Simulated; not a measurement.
# Charge state −1 of Pb_Al in AlGaN2 (P3m1)

Wanted: the geometry of Pb_Al at charge −1 in AlGaN2 (P3m1), and the states that it brings. We take a cell of 72 host atoms with 1 Al taken out and 1 Pb put in.

Program: an electronic-structure code. Level of theory: plane-wave PAW DFT, PBEsol and r2SCAN; relaxation and single points of a defect supercell at fixed charge in a uniform background. Results are calculated unless marked as measured.

### 1. The structure

The cell holds 72 atoms: 17 Al, 18 Ga, 36 N and 1 Pb. Cell: a = 9.440 Å, b = 9.440 Å, c = 10.193 Å, α = 90.0°, β = 90.0°, γ = 120.0°. It derives from AlGaN2 (space group P3m1). Nearest the centre at fractional (0.667, 0.667, 0.500): Pb65 at 0.00 Å, N68 at 1.90 Å, N47 at 1.91 Å, N71 at 1.91 Å, N39 at 1.91 Å, Ga46 at 3.12 Å, Ga70 at 3.12 Å, Ga38 at 3.12 Å. The cell carries charge −1.

As a file:

```xyz
72
Lattice="9.4401 0.0000 0.0000 -4.7200 8.1753 0.0000 0.0000 0.0000 10.1926" Properties=species:S:1:pos:R:3 pbc="T T T"
Al    0.0000    0.0000    5.0939
Ga    1.5733    0.9084    2.5339
N     1.5733    0.9084    0.5736
N     0.0000    0.0000    3.1959
Al    0.0000    0.0000   10.1902
Ga    1.5733    0.9084    7.6302
N     1.5733    0.9084    5.6700
N     0.0000    0.0000    8.2923
Al   -1.5733    2.7251    5.0939
Ga    0.0000    3.6335    2.5339
N     0.0000    3.6335    0.5736
N    -1.5733    2.7251    3.1959
Al   -1.5733    2.7251   10.1902
Ga    0.0000    3.6335    7.6302
N     0.0000    3.6335    5.6700
N    -1.5733    2.7251    8.2923
Al   -3.1467    5.4502    5.0939
Ga   -1.5733    6.3586    2.5339
N    -1.5733    6.3586    0.5736
N    -3.1467    5.4502    3.1959
Al   -3.1467    5.4502   10.1902
Ga   -1.5733    6.3586    7.6302
N    -1.5733    6.3586    5.6700
N    -3.1467    5.4502    8.2923
Al    3.1467    0.0000    5.0939
Ga    4.7200    0.9084    2.5339
N     4.7200    0.9084    0.5736
N     3.1467    0.0000    3.1959
Al    3.1467    0.0000   10.1902
Ga    4.7200    0.9084    7.6302
N     4.7200    0.9084    5.6700
N     3.1467    0.0000    8.2923
Al    1.5733    2.7251    5.0939
Ga    3.1467    3.6335    2.5339
N     3.1467    3.6335    0.5736
N     1.5733    2.7251    3.1959
Al    1.5733    2.7251   10.1902
Ga    3.1467    3.6335    7.6302
N     3.1467    3.6335    5.6700
N     1.5733    2.7251    8.2923
Al    0.0000    5.4502    5.0939
Ga    1.5733    6.3586    2.5339
N     1.5733    6.3586    0.5736
N     0.0000    5.4502    3.1959
Al    0.0000    5.4502   10.1902
Ga    1.5733    6.3586    7.6302
N     1.5733    6.3586    5.6700
N     0.0000    5.4502    8.2923
Al    6.2934    0.0000    5.0939
Ga    7.8667    0.9084    2.5339
N     7.8667    0.9084    0.5736
N     6.2934    0.0000    3.1959
Al    6.2934    0.0000   10.1902
Ga    7.8667    0.9084    7.6302
N     7.8667    0.9084    5.6700
N     6.2934    0.0000    8.2923
Al    4.7200    2.7251    5.0939
Ga    6.2934    3.6335    2.5339
N     6.2934    3.6335    0.5736
N     4.7200    2.7251    3.1959
Al    4.7200    2.7251   10.1902
Ga    6.2934    3.6335    7.6302
N     6.2934    3.6335    5.6700
N     4.7200    2.7251    8.2923
Pb    3.1467    5.4502    5.0939
Ga    4.7200    6.3586    2.5339
N     4.7200    6.3586    0.5736
N     3.1467    5.4502    3.1959
Al    3.1467    5.4502   10.1902
Ga    4.7200    6.3586    7.6302
N     4.7200    6.3586    5.6700
N     3.1467    5.4502    8.2923
```

Screening for the image-charge correction: ε∞ = (5.11, 5.11, 5.28), ε0 = (9.11, 9.11, 10.27), from a response run on this crystal (DFPT, PBEsol) at that run's own cell.

The cell's shortest repeat is 9.4 Å.

### 2. Relaxing the atoms, PBEsol

Random displacements of about 0.05 Å break the site symmetry at the start, so that the relaxation can reach a distorted minimum if there is one. Forces are taken at one point at (¼, ¼, ¼). The cell holds 1 electron more than the neutral one, with a uniform background that keeps it neutral on the whole.

Input file qm1.relax/input.yaml:

```yaml
crystal:
  lattice:
    - [3.14668549, 0.0, 0.0]
    - [-1.57334275, 2.72510957, 0.0]
    - [0.0, 0.0, 5.09631801]
  atoms:
    - { symbol: Al, position: [0.0, 0.0, 0.99952902] }
    - { symbol: Ga, position: [0.66666667, 0.33333333, 0.4972043] }
    - { symbol: "N", position: [0.66666667, 0.33333333, 0.11255905] }
    - { symbol: "N", position: [0.0, 0.0, 0.62710764] }
  supercell: [3, 3, 2]
  defects: [{ substitution: { at: 64, symbol: Pb } }]
total_charge: -1
basis:
  ecutwfc: 420
  xc_grid: 2
hamiltonian:
  xc: pbesol
kpoints:
  mp_grid: { grid: [1, 1, 1], shift: [0.25, 0.25, 0.25] }
scf:
  occupations: { method: fixed }
  max_iter: 60
output:
  forces: true
  charged_corrections: { epsilon: [5.11, 5.11, 5.28], static_epsilon: [9.11, 9.11, 10.27] }
relax:
  f_tol: 0.02
  max_steps: 80
  random_displacement: { amplitude: 0.05, seed: 6110 }
checkpoint:
  write: "../qm1.relax.run"
  compress: false
  write_wavefunctions: true
  write_every: 100000
```

The run is started by

```bash
$ dft run input.yaml --threads 4 --pin off --max-ram 7536MiB --backend cpu --events-out ev --progress --plain --runs-dir out
```

Numbers of over 12 decimals in the logs are rounded to 6 here.

Log:

```text
[... repeated set-up lines and file paths are left out, and long positions are rounded to six places ...]
Engine: dft, aarch64-unknown-linux-gnu
Pseudopotentials: kind: paw
Pseudopotential: Al, paw, valence charge 3, recommended cutoff 420 eV (normal), Al.paw
Pseudopotential: Ga, paw, valence charge 13, recommended cutoff 420 eV (normal), Ga.paw
Pseudopotential: N, paw, valence charge 5, recommended cutoff 420 eV (normal), N.paw
Pseudopotential: Pb, paw, valence charge 14, recommended cutoff 420 eV (normal), Pb.paw
Functional definition: PBEsol
  exchange = pbesol_x
  correlation = pbesol_c
Crystal: 72 atoms, lattice volume = 786.622 Å³
Basis set: ecut = 420 eV, 15335 PW (Γ), exchange–correlation on 128×128×144 points (8 copies of the dense FFT grid, shifted against one another)
Bands: 312, of which v1, the nominal top of the filled ones, is band 240 counted from 1 (239 counted from 0)
Symmetry: 1 space group operations
k-points: 1
Non-local potential: Al, projectors of the file, l = 0: 2, l = 1: 2, l = 2: 1
Non-local potential: Ga, projectors of the file, l = 0: 2, l = 1: 2, l = 2: 3, l = 3: 1
Non-local potential: N, projectors of the file, l = 0: 2, l = 1: 2, l = 2: 1
Non-local potential: Pb, projectors of the file, l = 0: 2, l = 1: 2, l = 2: 2, l = 3: 2
PAW form: soft (Blöchl's): semilocal exchange-correlation on the pseudo side does not see the compensation charge
PAW frozen core: Al, regenerated for the run's functional, and the local potential with it (the file was generated under x = pbe(κ = 0.804, μ = 0.219515), c = pbe(β = 0.066725))
PAW frozen core: Ga, regenerated for the run's functional, and the local potential with it (the file was generated under x = pbe(κ = 0.804, μ = 0.219515), c = pbe(β = 0.066725))
PAW frozen core: N, regenerated for the run's functional, and the local potential with it (the file was generated under x = pbe(κ = 0.804, μ = 0.219515), c = pbe(β = 0.066725))
PAW frozen core: Pb, regenerated for the run's functional, and the local potential with it (the file was generated under x = pbe(κ = 0.804, μ = 0.219515), c = pbe(β = 0.066725))
PAW one-centre angular grid: Al, 110 points (default); XC on 64 Gauss nodes
PAW one-centre angular grid: Ga, 590 points (default); XC on 64 Gauss nodes
PAW one-centre angular grid: N, 110 points (default); XC on 64 Gauss nodes
PAW one-centre angular grid: Pb, 590 points (default); XC on 64 Gauss nodes
Initial density: superposition of atomic densities (neutral atoms scaled as one to the charged cell's electrons: chi_scale 0, normalization atom), corrected by the library's trained network
Initial wavefunctions: pseudopotential atomic-orbital guess
Functional: x = pbesol(κ = 0.804, μ = 0.123457), c = pbesol(β = 0.046)
SCF iter   1: F=—  HF=-101725.556766 eV  |F-HF|=—  |Δ(HF+E_count)|=         —  Δρ=1.87e-2  dr2=3.02e0  ethr=1.77e-3  ⟨swp⟩=7.0  Hψ=1253  notcnv=0  defer=69
preconditioner: auto → Resta (q_TF=auto, 2.513 Å⁻¹)  ε∞=4.5  [insulator: Δε(μ)=0.581 eV  Ē_g=15.574 eV  n_scr=212 (ndim 8)  ℏωp=29.0 eV  f_vac=0.000  ε∞_Penn≈4.5]
SCF iter   2: F=—  HF=-101724.788902 eV  |F-HF|=—  |Δ(HF+E_count)|=   7.68e-1  Δρ=5.27e-3  dr2=1.70e-1  ethr=6.30e-4  ⟨swp⟩=3.0  Hψ=433  notcnv=0  defer=69
SCF iter   3: F=—  HF=-101724.747677 eV  |F-HF|=—  |Δ(HF+E_count)|=   4.12e-2  Δρ=2.28e-3  dr2=4.96e-2  ethr=3.53e-5  ⟨swp⟩=3.0  Hψ=604  notcnv=0  defer=70
SCF iter   4: F=—  HF=-101724.738631 eV  |F-HF|=—  |Δ(HF+E_count)|=   9.05e-3  Δρ=1.06e-3  dr2=1.07e-2  ethr=1.03e-5  ⟨swp⟩=4.0  Hψ=499  notcnv=0  defer=70
SCF iter   5: F=—  HF=-101724.737449 eV  |F-HF|=—  |Δ(HF+E_count)|=   1.18e-3  Δρ=4.26e-4  dr2=1.02e-3  ethr=2.23e-6  ⟨swp⟩=3.0  Hψ=556  notcnv=0  defer=70
SCF iter   6: F=—  HF=-101724.737359 eV  |F-HF|=—  |Δ(HF+E_count)|=   8.98e-5  Δρ=1.34e-4  dr2=1.52e-4  ethr=2.13e-7  ⟨swp⟩=2.0  Hψ=541  notcnv=0  defer=70
SCF iter   7: F=—  HF=-101724.737313 eV  |F-HF|=—  |Δ(HF+E_count)|=   4.55e-5  Δρ=5.02e-5  dr2=1.84e-5  ethr=3.16e-8  ⟨swp⟩=3.0  Hψ=589  notcnv=0  defer=70
SCF iter   8: F=-101724.737314 eV  HF=-101724.737313 eV  |F-HF|=9.09e-8  |Δ(HF+E_count)|=   4.81e-8  Δρ=1.26e-5  dr2=1.46e-6  ethr=2.08e-9  ⟨swp⟩=6.0  Hψ=1146  notcnv=0
SCF 1 converged in 8 iterations: F = -101724.737314 eV  dr2 = 1.46e-6
  greatest PAW one-centre occupation: 0.996 electrons in one spin orbital (limit 2), on the Ga atom at site 9 (counted from 0), in its partial waves of l = 2
relax step   1: F+E_penalty+E_count = -101724.73731353 eV  Δ(F+E_penalty+E_count) = +0.000e0 eV  max|allowed force component| = 7.931e0 eV/Å  Δτ_max = 0.0000 Å  (8 SCF iters, dr2 threshold 1.00e-5 eV, accepted)
[... the SCF cycles and remarks between the steps are left out from here to the last step ...]
relax step   2: F+E_penalty+E_count = -101729.47206868 eV  Δ(F+E_penalty+E_count) = -4.735e0 eV  max|allowed force component| = 3.414e0 eV/Å  Δτ_max = 0.1966 Å  (7 SCF iters, dr2 threshold 1.00e-4 eV, accepted)
relax step   3: F+E_penalty+E_count = -101731.71834144 eV  Δ(F+E_penalty+E_count) = -2.246e0 eV  max|allowed force component| = 1.929e0 eV/Å  Δτ_max = 0.1970 Å  (6 SCF iters, dr2 threshold 1.00e-4 eV, accepted)
relax step   4: F+E_penalty+E_count = -101732.07328791 eV  Δ(F+E_penalty+E_count) = -3.549e-1 eV  max|allowed force component| = 4.865e-1 eV/Å  Δτ_max = 0.1976 Å  (6 SCF iters, dr2 threshold 1.00e-4 eV, accepted)
relax step   5: F+E_penalty+E_count = -101732.16943799 eV  Δ(F+E_penalty+E_count) = -9.615e-2 eV  max|allowed force component| = 5.077e-1 eV/Å  Δτ_max = 0.0686 Å  (6 SCF iters, dr2 threshold 1.51e-5 eV, accepted)
relax step   6: F+E_penalty+E_count = -101732.35805430 eV  Δ(F+E_penalty+E_count) = -1.886e-1 eV  max|allowed force component| = 6.190e-1 eV/Å  Δτ_max = 0.2000 Å  (6 SCF iters, dr2 threshold 1.64e-5 eV, accepted)
relax step   7: F+E_penalty+E_count = -101732.36768908 eV  Δ(F+E_penalty+E_count) = -9.635e-3 eV  max|allowed force component| = 1.148e0 eV/Å  Δτ_max = 0.1962 Å  (6 SCF iters, dr2 threshold 1.00e-4 eV, accepted)
relax step   8: F+E_penalty+E_count = -101732.44232818 eV  Δ(F+E_penalty+E_count) = -7.464e-2 eV  max|allowed force component| = 9.501e-2 eV/Å  Δτ_max = 0.0978 Å  (5 SCF iters, dr2 threshold 1.00e-4 eV, accepted)
relax step   9: F+E_penalty+E_count = -101732.44365122 eV  Δ(F+E_penalty+E_count) = -1.323e-3 eV  max|allowed force component| = 4.409e-2 eV/Å  Δτ_max = 0.0106 Å  (6 SCF iters, dr2 threshold 5.64e-7 eV, accepted)
relax step  10: F+E_penalty+E_count = -101732.44400553 eV  Δ(F+E_penalty+E_count) = -3.543e-4 eV  max|allowed force component| = 2.721e-2 eV/Å  Δτ_max = 0.0037 Å  (6 SCF iters, accepted)
SCF iter   1: F=—  HF=-101732.444226 eV  |F-HF|=—  |Δ(HF+E_count)|=         —  Δρ=1.38e-4  dr2=1.35e-4  ethr=3.07e-7  ⟨swp⟩=4.0  Hψ=626  notcnv=0  defer=70
SCF iter   2: F=—  HF=-101732.444198 eV  |F-HF|=—  |Δ(HF+E_count)|=   2.82e-5  Δρ=7.47e-5  dr2=4.06e-5  ethr=2.82e-8  ⟨swp⟩=2.0  Hψ=321  notcnv=0  defer=67
SCF iter   3: F=—  HF=-101732.444143 eV  |F-HF|=—  |Δ(HF+E_count)|=   5.44e-5  Δρ=2.14e-5  dr2=3.40e-6  ethr=8.45e-9  ⟨swp⟩=2.0  Hψ=452  notcnv=0  defer=67
SCF iter   4: F=—  HF=-101732.444142 eV  |F-HF|=—  |Δ(HF+E_count)|=   7.38e-7  Δρ=6.20e-6  dr2=2.27e-7  ethr=7.07e-10  ⟨swp⟩=2.0  Hψ=480  notcnv=0  defer=67
SCF iter   5: F=-101732.444142 eV  HF=-101732.444142 eV  |F-HF|=3.09e-8  |Δ(HF+E_count)|=   1.03e-8  Δρ=2.08e-6  dr2=3.47e-8  ethr=2.08e-11  ⟨swp⟩=4.0  Hψ=905  notcnv=0
SCF 11 converged in 5 iterations: F = -101732.444142 eV  dr2 = 3.47e-8
relax step  11: F+E_penalty+E_count = -101732.44414241 eV  Δ(F+E_penalty+E_count) = -1.369e-4 eV  max|allowed force component| = 6.857e-3 eV/Å  Δτ_max = 0.0023 Å  (5 SCF iters, accepted)
NSCF: frozen V_eff on 1 k-points
the band table was solved once a step of the walk had ended and its energy, with any forces and stress, was formed, with the checks that follow a solve (1360 applications of the Hamiltonian). They found nothing against the state; [...]
SCF converged after 5 iterations
Free energy (F): -101732.444142 eV
Harris-Foulkes:  -101732.444142 eV  (|F-HF|=3.09e-8)
Internal energy: -101732.444142 eV  (E = F + TS)
E sigma→0 (E₀):  -101732.444142 eV
Fermi energy:    10.404146 eV
--- Per-component energies (eV) ---
  E_band       = 63.959309
  E_kinetic    = 7595.429635
  E_local      = -46420.961528  (includes V_loc(G=0)·N_el)
  E_nonlocal   = 9910.900422
  E_hartree    = 21032.814586
  E_xc         = -4308.917108
  E_vxc        = -4471.333220  (∫ρ·V_xc dr)
  E_paw        = -57566.828301  (= ΣΔE_a)
  E_vpaw       = -8615.707572  (= ΣTr[D̂ρ^β])
  E_aug_tail   = 0.002179  (compensation charges beyond the density's cutoff)
  E_ewald      = -31991.816667
  E_core_change = 16.932638  (= ΣΔE_core)
  E_smearing   = -0.000000  (= −TS)
  E_closure    = 0.000000  (closes the sum)
  E_deformation_potential = -17.919411  (in the stress; not in F)
  Σ components = -101732.444142   (vs F -101732.444142, Δ=0.00e0)
--- Forces (eV/Å), atoms counted from 1 ---
  atom   1  Al    -0.00113110    -0.00147037     0.00169793
  atom   2  Ga     0.00002945    -0.00022819    -0.00165776
  [... 31 atoms left out ...]
  atom  34  Ga    -0.00020793     0.00184692     0.00164306
  [... 3 atoms left out ...]
  atom  38  Ga     0.00049427     0.00029421     0.00020519
  atom  39  N      0.00096336    -0.00294797     0.00599515
  [... 2 atoms left out ...]
  atom  42  Ga     0.00113147    -0.00123400     0.00026197
  [... 3 atoms left out ...]
  atom  46  Ga    -0.00031678     0.00013536    -0.00112234
  atom  47  N     -0.00274077     0.00166301     0.00146228
  [... 17 atoms left out ...]
  atom  65  Pb     0.00031661     0.00052637    -0.00685663
  [... 2 atoms left out ...]
  atom  68  N      0.00187460    -0.00461837     0.00032032
  [... 1 atom left out ...]
  atom  70  Ga     0.00133626    -0.00000541    -0.00075239
  atom  71  N      0.00223636    -0.00023882     0.00195872
  [... 1 atom left out ...]
  max |Σ_I F_I| component: 1.03e-5 eV/Å
--- Charged-cell corrections in eV (Makov–Payne, q = -1.000 e, ε = [9.110, 9.110, 10.270]) ---
  F (periodic)     = -101732.444142  (uncorrected; the corrections below are reported, never added to it)
  E_corr1          = +0.234677  (monopole, q²α_M/2ε̄L, of the cell on which ε is isotropic)
  F Makov-Payne    = -101732.209465  (F + E_corr1; no measured alignment; for a localised charge, not one spread in a band: unchecked)
  no potential alignment in this run, which stands beside a crystal: run the host's input off dft write-host-input, and read the two finished runs by dft place-levels (neither reads a slab, a wire or a sheet, whose cell leaves a vacuum)
--- Band table (eV) ---
  k-point 0: bands = ["-6.7803", "-6.6037", "-6.5586", "-6.4919", [... 304 left out ...] "17.9964", "18.0346", "18.1070", "18.1674"]
--- Relaxed structure (11 steps of the walk, 11 accepted, 0 SCFs on fresh bases) ---
  F+E_penalty+E_count = -101732.44414241 eV   max|allowed force component| = 6.857e-3 eV/Å
  atoms:
    - { symbol: Al, position: [0.002836, 0.001089, 0.501877] }
    - { symbol: Ga, position: [0.221737, 0.111279, 0.249574] }
    [... 31 atoms left out ...]
    - { symbol: Ga, position: [0.550997, 0.435908, 0.236585] }
    [... 3 atoms left out ...]
    - { symbol: Ga, position: [0.554823, 0.444062, 0.759016] }
    - { symbol: N, position: [0.540204, 0.414000, 0.572803] }
    [... 2 atoms left out ...]
    - { symbol: Ga, position: [0.551189, 0.781748, 0.237055] }
    [... 3 atoms left out ...]
    - { symbol: Ga, position: [0.554827, 0.778231, 0.759157] }
    - { symbol: N, position: [0.541184, 0.791781, 0.572814] }
    [... 17 atoms left out ...]
    - { symbol: Pb, position: [0.667177, 0.666329, 0.478541] }
    [... 2 atoms left out ...]
    - { symbol: N, position: [0.666480, 0.666586, 0.221875] }
    [... 1 atom left out ...]
    - { symbol: Ga, position: [0.889009, 0.778197, 0.759117] }
    - { symbol: N, position: [0.919465, 0.793037, 0.572973] }
    [... 1 atom left out ...]
```

Elapsed: 2.1 min, on 4 threads of Arm Neoverse V2, shared host; peak memory 1.7 GiB; 7.7 min of CPU time.

Step by step:

| step | energy less that of the first step (eV) | largest force component (eV/Å) |
| --- | --- | --- |
| 1 | 0.0000 | 7.9307 |
| 2 | -4.7348 | 3.4141 |
| 3 | -6.9810 | 1.9289 |
| 4 | -7.3360 | 0.4865 |
| 5 | -7.4321 | 0.5077 |
| 6 | -7.6207 | 0.6190 |
| 7 | -7.6304 | 1.1483 |
| 8 | -7.7050 | 0.0950 |
| 9 | -7.7063 | 0.0441 |
| 10 | -7.7067 | 0.0272 |
| 11 | -7.7068 | 0.0069 |

The atoms that moved most (Å, from the sites as typed, ahead of the random displacement, the mean shift of all atoms taken out):

| atom | dx | dy | dz | length |
| --- | --- | --- | --- | --- |
| N68 | 0.000 | 0.000 | -0.927 | 0.927 |
| N71 | 0.218 | 0.126 | 0.177 | 0.308 |
| N39 | 0.000 | -0.248 | 0.176 | 0.304 |
| N47 | -0.201 | 0.115 | 0.176 | 0.291 |
| Al69 | 0.000 | 0.000 | 0.230 | 0.230 |
| Pb65 | 0.007 | -0.002 | -0.209 | 0.209 |
| N35 | 0.005 | -0.125 | -0.104 | 0.163 |
| N67 | 0.111 | 0.059 | -0.104 | 0.163 |

The largest force component ends at 0.0069 eV/Å, within the tolerance of 0.02 eV/Å. The energy fell by 7.71 eV, counted from the randomly displaced start.

Neighbours of Pb65 at the end:

| atom | distance (Å) |
| --- | --- |
| N47 | 2.269 |
| N39 | 2.276 |
| N71 | 2.276 |
| N68 | 2.616 |
| Ga66 | 3.101 |
| Ga34 | 3.103 |
| Ga42 | 3.104 |
| Al17 | 3.169 |
| Al57 | 3.171 |
| Al1 | 3.173 |
| Al49 | 3.177 |
| Al33 | 3.177 |
| Al41 | 3.179 |

(Part 1 of 2 ends here.)

[Logs are printed without paths, hosts, clocks, repeated set-up lines and the standing remarks that a program may print on its own settings, such as how far it seeks lower states.]

[Hosts, paths, dates, database ids (printed as entryN), source tags and the programs' standing remarks are cut or masked in the printed files.]

[A defect's name tells the site on which it was built; relaxed atoms can leave that site.]

[For some hosts the program warned that the k-mesh of the response run may be too coarse for force constants and the static dielectric constant; such warnings are not shown here.]
